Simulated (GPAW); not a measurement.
**Dielectric function and optical constants of Bi**

Aim: the dielectric function of Bi, and the optical constants that follow from it. The cell comes from an older database entry, whose edges can differ from later determinations, mostly by under a per cent.

Program: GPAW 26.7.0. Level of theory: DFT, PBE, plane-wave PAW (GPAW data sets), scalar-relativistic, RPA, optical limit. Results are calculated unless marked as measured.

The database entry behind the starting cell lists a temperature near 78 K, so it need not match the best structure at ambient conditions.

**1. Starting point**

The structure is trigonal, space group R-3m (No. 166). Conventional cell: a = 4.535 Å, b = 4.535 Å, c = 11.814 Å, α = 90.00°, β = 90.00°, γ = 120.00°. Bi has 3 Bi at 3.06 Å nearest.

**2. Ground state**

The self-consistent density comes first; it also tells whether there is a gap, which decides the occupations and the need for a Drude term.

This step: DFT, PBE, plane-wave PAW (GPAW data sets), scalar-relativistic, ground state (GPAW 26.7.0).

Contents of gs.py:

```python
from ase import Atoms
from ase.dft.bandgap import bandgap
from gpaw import GPAW, PW, FermiDirac

atoms = Atoms(['Bi', 'Bi'],
              cell=[[2.267500000000, 1.309141735400, 3.938000000000],
                    [-2.267500000000, 1.309141735400, 3.938000000000],
                    [0.000000000000, -2.618283470800, 3.938000000000]],
              scaled_positions=[[0.766000000000, 0.766000000000, 0.766000000000],
                                [0.234000000000, 0.234000000000, 0.234000000000]],
              pbc=[True, True, True])
atoms.calc = GPAW(mode=PW(500), xc='PBE', kpts={'size': (6, 6, 6), 'gamma': True},
                  occupations=FermiDirac(0.05), maxiter=150, txt='gs.txt')
print('energy (eV)', atoms.get_potential_energy())
print('Fermi level (eV)', atoms.calc.get_fermi_level())
print('valence electrons', atoms.calc.get_number_of_electrons())
print('gap (eV)', bandgap(atoms.calc, output=None)[0])
print('direct gap (eV)', bandgap(atoms.calc, direct=True, output=None)[0])
atoms.calc.write('gs.gpw')
```

On the command line:

```console
> OMP_NUM_THREADS=1 python gs.py
```

Numbers of over 12 decimals in the logs are rounded to 6 here.

The log of the run:

```text
__  _  _
 | _ |_)|_||  |
 |__||  | ||/\| - 26.7.0

Versions:
  Python: 3.12.14
  ASE:    3.29.0
  Numpy:  2.5.5
  Scipy:  1.18.1
  Libxc:  7.0.0

Input parameters:
  mode=PW(ecut=500.0),
  kpts=MonkhorstPack(size=(6, 6, 6), gamma=True),
  maxiter=150,
  occupations=Occupations(name='fermi-dirac', width=0.05, fixmagmom=False),
  xc=XC(name='PBE')

Diagonalizing LCAO Hamiltonian
Converting LCAO to pw mode

       Bi

       Bi

Atoms  # Å, Bohr magnetons
|   | symbol |         x |        y |        z |    initial magnetic moments |
| 0 |     Bi |  0.000000 | 0.000000 | 9.049524 | ( 0.0000,  0.0000,  0.0000) |
| 1 |     Bi | -0.000000 | 0.000000 | 2.764476 | ( 0.0000,  0.0000,  0.0000) |

Unit cell  # Å
| periodic |         x |         y |        z |  lengths |    angles |
|      yes |  2.267500 |  1.309142 | 3.938000 | 4.728980 | 57.304234 |
|      yes | -2.267500 |  1.309142 | 3.938000 | 4.728980 | 57.304234 |
|      yes |  0.000000 | -2.618283 | 3.938000 | 4.728980 | 57.304234 |

Number of symmetries: 12
Symmetry operations  # r_c * U_cc + t_c -> r_c
|    | kind |            matrix            |
|  0 |  E   |  1, 0, 0,  0, 1, 0,  0, 0, 1 |
|  1 |  σ   |  1, 0, 0,  0, 0, 1,  0, 1, 0 |
|  2 |  σ   |  0, 1, 0,  1, 0, 0,  0, 0, 1 |
|  3 |  C3  |  0, 1, 0,  0, 0, 1,  1, 0, 0 |
|  4 |  C3  |  0, 0, 1,  1, 0, 0,  0, 1, 0 |
|  5 |  σ   |  0, 0, 1,  0, 1, 0,  1, 0, 0 |
|  6 |  C2  |  0, 0,-1,  0,-1, 0, -1, 0, 0 |
|  7 |  S6  |  0, 0,-1, -1, 0, 0,  0,-1, 0 |
|  8 |  S6  |  0,-1, 0,  0, 0,-1, -1, 0, 0 |
|  9 |  C2  |  0,-1, 0, -1, 0, 0,  0, 0,-1 |
| 10 |  C2  | -1, 0, 0,  0, 0,-1,  0,-1, 0 |
| 11 |  i   | -1, 0, 0,  0,-1, 0,  0, 0,-1 |

BZ-sampling:
  Number of BZ points: 216
  Number of IBZ points: 32

  Monkhorst-Pack size: [6, 6, 6]
  Monkhorst-Pack shift: [0.083333, 0.083333, 0.083333]

K-points  # in reciprocal-cell coordinates
|     |                                coordinates |     weight |
|   0 | (  0.00000000,   0.00000000,   0.00000000) | 0.00462963 |
|   1 | (  0.16666667,   0.00000000,  -0.16666667) | 0.02777778 |
|   2 | (  0.16666667,   0.00000000,   0.00000000) | 0.02777778 |
|   3 | (  0.16666667,   0.16666667,  -0.16666667) | 0.02777778 |
|   4 | (  0.16666667,   0.16666667,   0.00000000) | 0.02777778 |
|   5 | (  0.16666667,   0.16666667,   0.16666667) | 0.00925926 |
|   6 | (  0.33333333,  -0.16666667,  -0.16666667) | 0.02777778 |
|   7 | (  0.33333333,   0.00000000,  -0.33333333) | 0.02777778 |
|   8 | (  0.33333333,   0.00000000,  -0.16666667) | 0.05555556 |
|   9 | (  0.33333333,   0.00000000,   0.00000000) | 0.02777778 |
| ... |                                            |            |
|  31 | (  0.50000000,   0.50000000,   0.50000000) | 0.00462963 |

Plane wave coefficients: 1808
Cutoff: 500.0 eV

Spin-components: 1 (collinear spins)
Bands:           18
Projectors:      12
Spin-degeneracy: 2
Datatype:        complex128

Parallelization:
  kpt:    1
  domain: 1
  band:   1

Density:
  Valence electrons: 30.0
  Components: 1
  Grid points: [25 25 25]
  Charge: 0.0  # |e|

Potential:
  Grid points: [25 25 25]

species:
  Bi:
    name:    Bismuth
    id:
    Z:       83.0
    valence: 15
    core:    68
    charge:  0.0  # [|e|]
    compensation charges:
      type: gauss
      rc: 0.38  # [Å]
      lmax: 2
    cutoffs:
      filter: 2.23  # [Å]
      core: 2.33  # [Å]
    projectors
    | kind |    occ | energy [eV] | rcut [Å] |
    |   6s |  2.000 |     -14.385 |    1.286 |
    |   6p |  3.000 |      -4.580 |    1.275 |
    |   5d | 10.000 |     -27.119 |    1.349 |
    |    s |        |      12.827 |    1.286 |
    |    p |        |      22.631 |    1.275 |
    |    d |        |       0.093 |    1.349 |

    Using partial waves for Bi as LCAO basis

Reference energy: -1169696.765905  # eV

eigensolver:
  PPCG
  Converge bands: occupied
  niter=2

density mixing:
  MSR1-Mixer
  Pratt-step length: 0.05
  Maximum mixing coefficient: 0.75
  Old densities: 10
  SVD Regularization: 0.005
  Good broyden scale: 1.0
  Trust region scale: 1.0
  Backstep threshold: 4.0
  History deletion threshold: 6.0
  Fourier metric: weight=20.0, sigma=0.015

occupation numbers:
  Fermi-Dirac:
    width: 0.0500  # eV

poisson solver:
  ecut: 4000.0  # eV

xc functional:
  name: PBE with 2 nearest neighbor stencil

convergence criteria:
- Maximum [total energy] change in last 3 cyles: 0.0005 eV / valence electron
- Maximum integral of absolute [dens]ity change: 0.0001 electrons / valence electron
- Maximum integral of absolute [eigenst]ate change: 4e-08 eV^2 / valence electron
maximum number of iterations: 150

SCF iterations
|iter     |      energy | eigst |  dens |
|iter:   1||   -9.331538 | -0.35 |       |
|iter:   2||   -9.339941 | -2.48 | -1.73 |
|iter:   3||   -9.352595 | -2.89 | -1.76 |
|iter:   4||   -9.358906 | -3.34 | -2.15 |
|iter:   5||   -9.360382c| -3.99 | -2.58 |
|iter:   6||   -9.360445c| -5.27 | -3.39 |
|iter:   7||   -9.360451c| -6.39 | -4.19c|
|iter:   8||   -9.360453c| -6.71 | -4.60c|
|iter:   9||   -9.360453c| -7.58c| -5.25c|

Converged in 9 steps
SCF loop duration: 13.989 s (1.554 s/step)
Energy contributions relative to reference atoms: (reference = -1169696.765905)

Energy contributions:
  Kinetic:          34.142872
  Coulomb:         -31.512447
  Zero:             -2.957942
  External:          0.000000
  Xc:               -9.031158
  Entropy:          -0.003555
  Spinorbit:         0.000000
  ----------------------------
  Free energy:      -9.362230
  Extrapolated:     -9.360453

dipole moment: (-0.000000, 0.000000, 0.000006)  # |e|*Ang

Fermi level: 6.067
Eigenvalues  # (at kpt = [0.000, 0.000, 0.000])
| band index |      eig [eV] | occ [0-2] |
|          0 |       -16.999 |     2.000 |
|        ... |               |           |
|          7 |       -16.654 |     2.000 |
|          8 |       -16.530 |     2.000 |
|          9 |       -16.530 |     2.000 |
|         10 |        -6.880 |     2.000 |
|         11 |        -1.120 |     2.000 |
|         12 |         4.638 |     2.000 |
|         13 |         4.892 |     2.000 |
|         14 |         4.892 |     2.000 |
|         15 |         8.620 |     0.000 |
|         16 |         9.092 |     0.000 |
|         17 |         9.092 |     0.000 |

No gap
No difference between direct/indirect transitions

--- standard output ---
energy (eV) -9.360453
Fermi level (eV) 6.066714
valence electrons 30.0
gap (eV) 0.0
direct gap (eV) 0.0
```

Elapsed: 17 s, on 1 thread of Intel Xeon at 2.70GHz, shared host; peak memory 0.16 GiB.

This step gave:

* energy: -9.360 eV
* Fermi energy: 6.067 eV
* electrons: 30

There are states at the Fermi level within the smearing, so the occupations stay smeared and the carriers get a Drude term.

**3. Bands for the response**

The response needs many more empty bands than the density does.

This step: DFT, PBE, plane-wave PAW (GPAW data sets), scalar-relativistic, bands at fixed density (GPAW 26.7.0).

Contents of nscf.py:

```python
from ase.dft.bandgap import bandgap
from gpaw import GPAW, FermiDirac

calc = GPAW('gs.gpw').fixed_density(kpts={'size': (12, 12, 12), 'gamma': True}, nbands=73, convergence={'bands': 67},
                                    occupations=FermiDirac(0.05), txt='nscf.txt')
print('gap (eV)', bandgap(calc, output=None)[0])
print('direct gap (eV)', bandgap(calc, direct=True, output=None)[0])
print('top band over the Fermi level (eV)', min(calc.get_eigenvalues(kpt=k)[66] for k in range(len(calc.get_ibz_k_points()))) - calc.get_fermi_level())
calc.write('full.gpw', mode='all')
```

On the command line:

```console
> OMP_NUM_THREADS=1 python nscf.py
```

The log of the run:

```text
Diagonalizing LCAO Hamiltonian
Converting LCAO to pw mode
convergence criteria:
- Maximum integral of absolute [eigenst]ate change: 4e-08 eV^2 / valence electron
maximum number of iterations: 150

SCF iterations
|iter     |      energy | eigst |  dens |
|iter:   1||             | +3.77 |       |
|iter:   2||             | +2.55 |       |
|iter:   3||             | +1.43 |       |
|iter:   4||             | +0.44 |       |
|iter:   5||             | -0.27 |       |
|iter:   6||             | -0.83 |       |
|iter:   7||             | -1.36 |       |
|iter:   8||             | -1.83 |       |
|iter:   9||             | -2.34 |       |
|iter:  10||             | -2.84 |       |
|iter:  11||             | -3.36 |       |
|iter:  12||             | -3.88 |       |
|iter:  13||             | -4.41 |       |
|iter:  14||             | -4.97 |       |
|iter:  15||             | -5.51 |       |
|iter:  16||             | -6.07 |       |
|iter:  17||             | -6.58 |       |
|iter:  18||             | -7.04 |       |
|iter:  19||             | -7.39 |       |
|iter:  20||             | -7.71c|       |
SCF steps: 20
  __  _  _
 | _ |_)|_||  |
 |__||  | ||/\| - 26.7.0

Versions:
  Python: 3.12.14
  ASE:    3.29.0
  Numpy:  2.5.5
  Scipy:  1.18.1
  Libxc:  7.0.0

Input parameters:
  mode=PW(ecut=500.0),
  convergence={'bands': 67},
  gpts=array([25, 25, 25]),
  kpts=MonkhorstPack(size=(12, 12, 12), gamma=True),
  maxiter=150,
  nbands=73,
  occupations=Occupations(name='fermi-dirac', width=0.05, fixmagmom=False),
  parallel={},
  xc=XC(name='PBE')

--- standard output ---
gap (eV) 0.0
direct gap (eV) 0.0
top band over the Fermi level (eV) 37.123710
```

Run time: 11 min. Hardware: 1 thread; peak memory 0.61 GiB.

(Continued in part 2 of 2.)

[Machine, clock and banner lines and Python warnings are left out of the logs.]

[Logs are printed without paths, hosts, clocks, repeated set-up lines and the standing remarks that a program may print on its own settings, such as how far it seeks lower states.]

[Hosts, paths, dates, database ids (printed as entryN), source tags and the programs' standing remarks are cut or masked in the printed files.]
